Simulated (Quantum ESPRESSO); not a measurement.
# HfS2 (P-3m1): modes at Γ and the response to a field, part 4 of 4

Aim: the zone-centre modes of HfS2 (P-3m1).

Quantum ESPRESSO 7.5; DFT LDA, scalar-relativistic, plane waves, PseudoDojo norm-conserving pseudopotentials.

So far, highest mode moved by the LO-TO term (cm⁻¹): step 8 (modes along a direction of q (1 0 0)) 300. The relaxed cell has a = 3.546, c = 5.655 Å (conventional setting).

**9. Modes along a direction of q (0 0 1)**

File dynmat.in:

```
 &input
    fildyn='g.dyn',
    asr='crystal',
    fileig='dynmat.eig',
    q(1)=0.0,
    q(2)=0.0,
    q(3)=1.0,
 /
```

Launch:

```sh
> dynmat.x -in dynmat.in > dynmat.out
```

Output:

```text
[banner, memory and clock lines left out]
Program DYNMAT v.7.5

     Reading Dynamical Matrix from file g.dyn
     ...Force constants read
     ...epsilon and Z* read
     Acoustic Sum Rule: || Z*(ASR) - Z*(orig)|| =    8.251520E-02
     Acoustic Sum Rule: ||dyn(ASR) - dyn(orig)||=    1.208336E-05

     Polarizability (A^3 units)
     multiply by 0.233077 for Clausius-Mossotti correction
        58.151577   -0.000000    0.000000
         0.000000   58.151577   -0.000000
         0.000000    0.000000   28.834191

     IR activities are in (D/A)^2/amu units

# mode   [cm-1]    [THz]      IR
    1     -0.00   -0.0000    0.0000
    2     -0.00   -0.0000    0.0000
    3      0.00    0.0000    0.0000
    4    155.22    4.6535   24.5098
    5    155.22    4.6535   24.5098
    6    265.44    7.9577    0.0000
    7    265.44    7.9577    0.0000
    8    327.56    9.8200    2.3258
    9    335.96   10.0717    0.0000

[end of the log left out, with the tail of the file of modes that dynmat.x writes under the same name]
```

It took 0.47 s on 1 thread of Arm Neoverse V2, shared host.

This step gave:

| Item | Value |
| --- | --- |
| highest mode moved by the LO-TO term | 327.6 cm⁻¹ |

Zone-centre frequencies as printed; negative means imaginary. Modes:

```
mode  frequency (cm⁻¹)
   1                 0
   2                 0
   3                 0
   4             155.2
   5             155.2
   6             265.4
   7             265.4
   8             327.6
   9               336
```

The field moves one mode, from 309 to 328 cm⁻¹; the others stay.

**10. The LO-TO splitting (1 1 1)**

File dynmat.in:

```
 &input
    fildyn='g.dyn',
    asr='crystal',
    fileig='dynmat.eig',
    q(1)=1.0,
    q(2)=1.0,
    q(3)=1.0,
 /
```

Launch:

```sh
> dynmat.x -in dynmat.in > dynmat.out
```

Output:

```text
[banners, grids, parts of the stress and lines that vanish by symmetry left out]
[banner, memory and clock lines left out]
Program DYNMAT v.7.5

     Reading Dynamical Matrix from file g.dyn
     ...Force constants read
     ...epsilon and Z* read
     Acoustic Sum Rule: || Z*(ASR) - Z*(orig)|| =    8.251520E-02
     Acoustic Sum Rule: ||dyn(ASR) - dyn(orig)||=    1.208336E-05

     Polarizability (A^3 units)
     multiply by 0.233077 for Clausius-Mossotti correction
        58.151577   -0.000000    0.000000
         0.000000   58.151577   -0.000000
         0.000000    0.000000   28.834191

     IR activities are in (D/A)^2/amu units

# mode   [cm-1]    [THz]      IR
    1     -0.00   -0.0000    0.0000
    2     -0.00   -0.0000    0.0000
[...]
8    320.74    9.6155    5.7085
    9    335.96   10.0717    0.0000

[end of the log left out, with the tail of the file of modes that dynmat.x writes under the same name]
```

Elapsed: 0.47 s, on 1 thread.

Read from the output:

```yaml
highest_mode_moved_by_the_lo_to_term: 320.7 cm⁻¹
```

Zone-centre frequencies as printed; negative means imaginary. Modes:

```
mode  frequency (cm⁻¹)
   1                 0
   2                 0
   3                 0
   4             155.2
   5             265.4
   6             265.4
   7             267.1
   8             320.7
   9               336
```

The field moves 2 modes; the highest of them now lies at 321 cm⁻¹, where the highest that moved away lay at 309.

**11. What came out**

| Quantity | Value |
| --- | --- |
| space group after relaxation | P-3m1 |
| volume per atom | 20.5 Å³ |
| gap on the k-mesh | 0.623 eV |
| highest optical zone-centre mode (no LO-TO term) | 336.0 cm⁻¹ |
| lowest optical zone-centre mode | 155.2 cm⁻¹ |
| highest mode moved by the LO-TO term (probably not converged in the k mesh) | 327.6 cm⁻¹ |
| mean high-frequency dielectric constant (probably not converged in the k mesh) | 10.9 |
| largest Born charge in size (third of the trace) (probably not converged in the k mesh) | 5.42 e |
| mean static dielectric constant (probably not converged in the k mesh) | 34.6 |
| imaginary optical modes at the zone centre (no q mesh in this session) | none |

**Reading.** At the LDA level the optical modes of HfS2 (P-3m1) at the zone centre (no LO-TO term) run from 155 to 336 cm⁻¹. Along the directions run, the highest mode that the macroscopic field moves lies at 328 cm⁻¹. Lattice motion raises the mean dielectric constant from 10.87 to 34.64. The Born charges miss their sum rule by 0.10 e, a sign that the k mesh or the cutoff is short for the field response. ε∞, the Born charges and what follows from them are probably not converged in the k mesh. Of the 6 optical modes, 3 are infrared active alone and 3 are Raman active alone; inversion symmetry keeps the two sets apart. Left out of this account: PBE with PseudoDojo NC, since it is gradient-corrected and no frozen-mode check or second program bears its response out. What is said of the levels holds for those shown. These are harmonic frequencies at zero temperature: anharmonic shifts and linewidths and thermal expansion are left out. Spin-orbit coupling is left out, which can matter for the heavy elements here. The relaxation ran at 50 Ry, under the 58 Ry recommended for these files; the stress of so short a basis can leave the cell about one per cent too small. The structure comes from a database and need not be the phase that is stable at ambient conditions.

Calculation against experiment:

```
                                      quantity  measured  LDA PseudoDojo norm-conserving, Quantum ESPRESSO
                        lattice constant a (Å)      3.63                                    3.546 (-2.3 %)
                        lattice constant c (Å)      5.86                                    5.655 (-3.5 %)
     Raman mode, Eg (in-plane) at Gamma (cm⁻¹)     260.8                                      265 (+1.8 %)
Raman mode, A1g (out-of-plane) at Gamma (cm⁻¹)     337.4                                      336 (-0.4 %)
```

Measured values from pmc:9565717 (2022) and arxiv:2212.05924 (2022).

Verdict: The lattice constant a is off by -2.3 %: a clear miss. The lattice constant c is off by -3.5 %: a clear miss. The Raman mode is off by +1.8 %: good agreement. The Raman mode is off by -0.4 %: good agreement. The grades are ours: good and fair within 0.7 and 1.5 % for the lattice constant a, 0.8 and 2 % for the lattice constant c and 3 and 7 % for the Raman mode. For lattice constants and Raman mode the calculation has a static lattice, without zero-point motion or thermal expansion (measured at up to 300 K). Limits of convergence are named above.

[Host names and launcher messages were left out of these logs when they were recorded.]

[Logs are printed without paths, hosts, clocks, repeated set-up lines and the standing remarks that a program may print on its own settings, such as how far it seeks lower states.]

[Hosts, paths, dates, database ids (printed as entryN), source tags and the programs' standing remarks are cut or masked in the printed files.]
